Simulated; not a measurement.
```
Na (Im-3m): converging λ and the resistivity
1.0
    -2.09646    2.09646    2.09646
     2.09646   -2.09646    2.09646
     2.09646    2.09646   -2.09646
Na
1
Direct
  0.00000 0.00000 0.00000
# method: DFT PBE, scalar-relativistic, plane waves, PAW
# program: unnamed code
# settings of one run: cutoff 420 eV, 10×10×10 k-mesh, Methfessel-Paxton occupations, smearing width 0.2 eV, 12×12×12 scattering mesh, 2×2×2 q-mesh
# cost: 16 runs, 2 min in all on 4 threads of Intel Xeon Platinum 8375C at 2.90GHz (Ice Lake), shared host (the runs of this entry)
# notes: The resistivity is not converged: the component that moves most changes by 12 % between the two finest meshes at 300 K. Rows over the melting point describe no crystal. In the run quoted no mode is imaginary at the wavevectors of the 2×2×2 mesh; another run of the session found or stopped at an imaginary mode. Only scattering by harmonic phonons counts; impurities, grain boundaries and thermal expansion are left out.
# run: PBE, q 2×2×2, k 10×10×10, scattering 12×12×12 (k mesh 10×10×10)
# coupling constant λ: 0.215
# log mean phonon energy ħω_log: 10.7 meV
# states at the Fermi level: 0.239 states/eV/spin/cell
# resistivity at 300 K: 4.06 μΩ cm
# Drude plasma energy: 5.99 eV
# resistivity times mean free path: 14.1 × 10⁻¹⁶ Ω m²
# Hall coefficient at 300 K: -23 × 10⁻¹¹ m³/C
# change between its two finest scattering meshes: λ 1 %, resistivity at 300 K 12 %
# time of that run: 10 s
```

[Logs are printed without paths, hosts, clocks, repeated set-up lines and the standing remarks that a program may print on its own settings, such as how far it seeks lower states.]

[Hosts, paths, dates, database ids (printed as entryN), source tags and the programs' standing remarks are cut or masked in the printed files.]
